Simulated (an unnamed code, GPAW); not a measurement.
**Accuracy in the optics of SnPbSe2 (model structure)**

Aim: to see which settings the spectrum of SnPbSe2 (model structure) depends on. The structure is a model built here, which may or may not match a known phase. The cell is first relaxed with the unnamed code.

Calculated with GPAW 26.7.0; DFT, revPBE, plane-wave PAW (GPAW data sets), scalar-relativistic, RPA, optical limit.

Most raw output is cut from this account.

## Step 1: The starting structure

The cell holds 4 atoms: 1 Pb, 1 Sn and 2 Se. Cell: a = 4.896 Å, b = 4.145 Å, c = 29.892 Å, α = 90.0°, β = 90.0°, γ = 90.0°. All Ge replaced by Pb in a single layer of SnGeSe2. Vacuum lies along c. The height across the vacuum is the one that the program set for its solve, not the one typed.

As a file:

```cif
data_structure
_symmetry_space_group_name_H-M 'P 1'
_symmetry_Int_Tables_number 1
_cell_length_a 4.8964
_cell_length_b 4.1453
_cell_length_c 29.8923
_cell_angle_alpha 90.000
_cell_angle_beta 90.000
_cell_angle_gamma 90.000
_cell_volume 606.72
loop_
_atom_site_label
_atom_site_type_symbol
_atom_site_fract_x
_atom_site_fract_y
_atom_site_fract_z
_atom_site_occupancy
Pb1 Pb 0.48899 0.50000 0.36725 1
Sn2 Sn 0.00000 0.00000 0.26534 1
Se3 Se 0.13242 0.00000 0.36082 1
Se4 Se 0.60198 0.50000 0.28039 1
```

## Step 2: Relaxation

The structure was built or cut out here, so it is relaxed before any spectrum is computed.

This step: DFT, revPBE, plane-wave PAW, default files, scalar-relativistic, relaxation (unnamed code).

Input file input.yaml:

```yaml
crystal:
  lattice:
    - [4.89636634, 0.0, 0.0]
    - [0.0, 4.14531651, 0.0]
    - [0.0, 0.0, 18.90971978]
  atoms:
    - { symbol: Pb, position: [0.48898564, 0.5, 0.58054502] }
    - { symbol: Sn, position: [0.0, 0.0, 0.41945498] }
    - { symbol: Se, position: [0.13241914, 0.0, 0.57037869] }
    - { symbol: Se, position: [0.6019789, 0.5, 0.44323649] }
  periodic: [true, true, false]
kpoints:
  mp_grid: { grid: [5, 6, 1] }
scf:
  occupations: { method: fermi_dirac, width: 0.05 }
hamiltonian:
  xc: revpbe
output:
  forces: true
  stress: true
relax:
  f_tol: 0.02
  max_steps: 50
  cell: {}
```

Run with:

```sh
$ dft run input.yaml --threads 1 --pin off --max-ram 4096MiB --backend cpu --events-out ev --progress --plain --runs-dir out
```

Wall time 3.7 min (1 thread of Arm Neoverse V1, shared host); peak memory 0.72 GiB.

With the open boundary the program solves in a cell lengthened to 29.9 Å along the normal; volumes below are of that cell.

Step by step:

```csv
step,energy less that of the first step (eV),largest force component (eV/Å),volume (Å³)
1,0.0000,1.5461,606.72
2,-0.3230,0.6344,611.44
3,-0.3904,0.1488,615.81
4,-0.4050,0.0831,617.00
5,-0.4119,0.0939,615.98
6,-0.4293,0.1190,607.22
7,-0.4381,0.0880,593.76
8,-0.4391,0.0363,593.78
9,-0.4399,0.0171,592.48
10*,-0.4398,0.0172,592.48
```

Relaxation steps marked * repeat the geometry before them on a plane-wave basis chosen anew for their cell, so energy and pressure can jump there.

The run keeps the 2 symmetry operations that it works with, so distortions that break them were not tested.

```csv
cell as run,before,after,change
a (Å),4.896,4.524,-7.6 %
b (Å),4.145,4.381,+5.7 %
```

The atoms that moved most (Å, along periodic axes as changes of fractional coordinates times the final cell, across vacuum about the mean position):

```csv
atom,dx,dy,dz,length
Se3,-0.255,0.000,0.107,0.277
Se4,-0.037,0.000,-0.264,0.267
Sn2,0.080,0.000,0.214,0.228
Pb1,0.212,0.000,-0.057,0.219
```

The relaxed structure:

```xyz
4
Lattice="4.5241 0.0000 0.0000 0.0000 4.3811 0.0000 0.0000 0.0000 29.8923" Properties=species:S:1:pos:R:3
Pb    2.4239    2.1905   10.9214
Sn    0.0802    0.0000    8.1455
Se    0.3441    0.0000   10.8928
Se    2.6866    2.1905    8.1172
```

The relaxation ends with a largest force component of 0.017 eV/Å.

## Step 3: Ground state

First the ground state: is it a metal or has it a gap?

This step: DFT, revPBE, plane-wave PAW (GPAW data sets), scalar-relativistic, ground state (GPAW 26.7.0).

The cell differs from the one that the last finished run ended in (c 29.892 → 18.910 Å).

Input file gs.py:

```python
from ase import Atoms
from ase.dft.bandgap import bandgap
from gpaw import GPAW, PW, FermiDirac

atoms = Atoms(['Pb', 'Sn', 'Se', 'Se'],
              cell=[[4.524104566400, 0.000000000000, 0.000000000000],
                    [0.000000000000, 4.381055326100, 0.000000000000],
                    [0.000000000000, 0.000000000000, 18.909719780000]],
              scaled_positions=[[0.535768305500, 0.500000000000, 0.574146574200],
                                [0.017717898100, 0.000000000000, 0.427345146300],
                                [0.076054104100, 0.000000000000, 0.572631492200],
                                [0.593843372400, 0.500000000000, 0.425853425800]],
              pbc=[True, True, False])
atoms.calc = GPAW(mode=PW(400), xc='revPBE', kpts={'size': (5, 5, 1), 'gamma': True},
                  occupations=FermiDirac(0.05), maxiter=150, txt='gs.txt')
print('energy (eV)', atoms.get_potential_energy())
print('Fermi level (eV)', atoms.calc.get_fermi_level())
print('valence electrons', atoms.calc.get_number_of_electrons())
print('gap (eV)', bandgap(atoms.calc, output=None)[0])
print('direct gap (eV)', bandgap(atoms.calc, direct=True, output=None)[0])
atoms.calc.write('gs.gpw')
```

Run with:

```sh
$ OMP_NUM_THREADS=1 python gs.py
```

This step gave:

| Quantity | Value |
| --- | --- |
| energy | -15.35 eV |
| Fermi energy | -0.7660 eV |
| gap on the k-mesh | 1.237 eV |
| direct gap on the mesh | 1.263 eV |
| electrons | 40 |

There is a gap, 1.24 eV on this mesh (points off the mesh can give less), so no carriers' term is needed.

## Step 4: Bands for the response

The response needs many more empty bands than the density does.

This step: DFT, revPBE, plane-wave PAW (GPAW data sets), scalar-relativistic, bands at fixed density (GPAW 26.7.0).

Input file nscf.py:

```python
from ase.dft.bandgap import bandgap
from gpaw import GPAW, FermiDirac

calc = GPAW('gs.gpw').fixed_density(kpts={'size': (14, 15, 1), 'gamma': True}, nbands=82, convergence={'bands': 76},
                                    occupations=FermiDirac(0.001), txt='nscf.txt')
print('gap (eV)', bandgap(calc, output=None)[0])
print('direct gap (eV)', bandgap(calc, direct=True, output=None)[0])
print('top band over the Fermi level (eV)', min(calc.get_eigenvalues(kpt=k)[75] for k in range(len(calc.get_ibz_k_points()))) - calc.get_fermi_level())
calc.write('full.gpw', mode='all')
```

Run with:

```sh
$ OMP_NUM_THREADS=1 python nscf.py
```

Read-outs, printed or worked out from the files:

- gap on the k-mesh: 1.213 eV
- direct gap on the mesh: 1.213 eV

## Step 5: Dielectric function, RPA

Local fields let the induced charge screen the field inside the cell, which as a rule lowers ε, most along directions where the density is uneven.

This step: DFT, revPBE, plane-wave PAW (GPAW data sets), scalar-relativistic, RPA, optical limit (GPAW 26.7.0).

Input file df.py:

```python
from gpaw.response.df import DielectricFunction

df = DielectricFunction('full.gpw', frequencies={'type': 'nonlinear', 'domega0': 0.03, 'omega2': 8},
                        ecut=80,
                        eta=0.1,
                        nbands=76,
                        truncation='2D',
                        txt='df.txt')
for direction in ['x', 'y', 'z']:
    df.get_polarizability(xc='RPA', direction=direction, filename=f'df_{direction}.csv')
```

Run with:

```sh
$ OMP_NUM_THREADS=1 python df.py
```

Read-outs, printed or worked out from the files:

| Property | Result |
| --- | --- |
| static polarisability along x | 7.199 Å |
| strongest absorbance peak | 2.849 eV |
| peak absorbance | 19.52 % |

The absorbance of the free sheet has structure finer than the step of the table below, so its rows give means over 0.5 eV, whole bins alone (the curve runs from 0 to 15.8 eV). Peaks (eV: height): E ∥ x 2.86: 19.5, 8.09: 7.10; E ∥ y 2.82: 19.1, 8.03: 7.08.

Values under the direct gap are tails of Lorentzian lines. Absorbance of the free sheet against photon energy; means over each step:

```csv
photon energy (eV),E ∥ x (%),E ∥ y (%)
0.5,0.0594,0.0579
1.0,0.781,0.450
1.5,3.70,4.12
2.0,9.37,12.0
2.5,15.6,16.0
3.0,17.5,16.9
3.5,12.5,12.0
4.0,9.38,9.64
4.5,7.12,6.76
5.0,6.28,6.51
5.5,4.75,4.94
6.0,4.50,5.22
6.5,4.28,4.95
7.0,4.07,4.65
7.5,4.84,5.15
8.0,6.48,6.32
8.5,5.92,5.60
9.0,5.30,4.90
9.5,4.63,4.36
10.0,4.50,4.07
10.5,4.52,3.97
11.0,4.52,4.10
11.5,4.51,3.89
12.0,4.03,3.68
12.5,3.87,4.00
13.0,3.71,3.48
13.5,3.09,2.75
14.0,2.35,2.27
14.5,2.12,2.02
15.0,1.95,1.90
15.5,1.84,1.76
```

## Step 6: Scissors of 1 eV

The gap is opened by hand; the transitions move up and the static response falls.

df.py: that of step 5 with these lines changed.

```diff
@@ -7,4 +7,5 @@
                         truncation='2D',
+                        eshift=1,
                         txt='df.txt')
-for direction in ['x', 'y', 'z']:
+for direction in ['x']:
     df.get_polarizability(xc='RPA', direction=direction, filename=f'df_{direction}.csv')
```

Run with:

```sh
$ OMP_NUM_THREADS=1 python df.py
```

Numbers from this step:

```
static polarisability along x : 5.279 Å
strongest absorbance peak     : 3.847 eV
peak absorbance               : 24.61 %
```

The runs together. Absorbance of the free sheet against photon energy; read off at these points:

```csv
photon energy (eV),base run (%),scissors of 1 eV (%)
0.00,0,0
0.50,0.0502,0.0137
1.00,0.486,0.0651
1.50,3.95,0.211
2.00,9.93,1.03
2.50,15.6,6.45
2.86,19.5,8.19
3.00,16.5,14.2
3.50,11.8,20.5
3.85,9.08,24.6
4.00,9.69,21.0
4.50,6.78,14.8
5.00,6.71,11.9
5.50,4.85,8.29
6.00,4.51,8.04
6.50,4.07,5.80
7.00,3.81,5.32
7.50,4.88,4.75
8.00,6.96,4.41
8.09,7.10,4.47
8.50,5.69,5.57
9.00,5.39,7.83
9.50,4.77,6.40
10.00,4.52,6.06
10.50,4.73,5.34
11.00,4.64,5.07
11.50,4.69,5.26
12.00,4.03,5.15
12.50,3.87,5.23
13.00,3.68,4.46
13.50,3.08,4.28
14.00,2.37,4.07
14.50,2.10,3.39
15.00,1.91,2.61
15.50,1.78,2.30
```

The static polarisability goes from 7.20 to 5.28 Å and the strongest peak goes from 2.85 to 3.85 eV.

## Step 7: Summary of results

| Property | Result |
| --- | --- |
| static polarisability along x | 7.20 Å |
| strongest absorbance peak | 2.85 eV |
| peak absorbance | 19.5 % |

**Reading.** The static polarisability moves in “scissors of 1 eV” (-27 %). In the base run the highest peak of the absorbance is 19.5 % of normally incident light, at 2.85 eV (E ∥ x, up to 16 eV). Excitons and phonon-assisted transitions are missing; revPBE gaps are as a rule too small, which pulls the onset down and the polarisability up, while the missing spin-orbit coupling works the other way with such heavy atoms. Spin-orbit coupling is left out although heavy atoms are present. The sum runs over mesh points, so small or evenly spaced maxima can still be ripples of the mesh. The curves end at 16 eV, about where the summed bands run out. GPAW gives the polarisability directly, with the Coulomb interaction cut off across the sheet.

[Machine, clock and banner lines and Python warnings are left out of the logs.]

[Logs are printed without paths, hosts, clocks, repeated set-up lines and the standing remarks that a program may print on its own settings, such as how far it seeks lower states.]

[Hosts, paths, dates, database ids (printed as entryN), source tags and the programs' standing remarks are cut or masked in the printed files.]
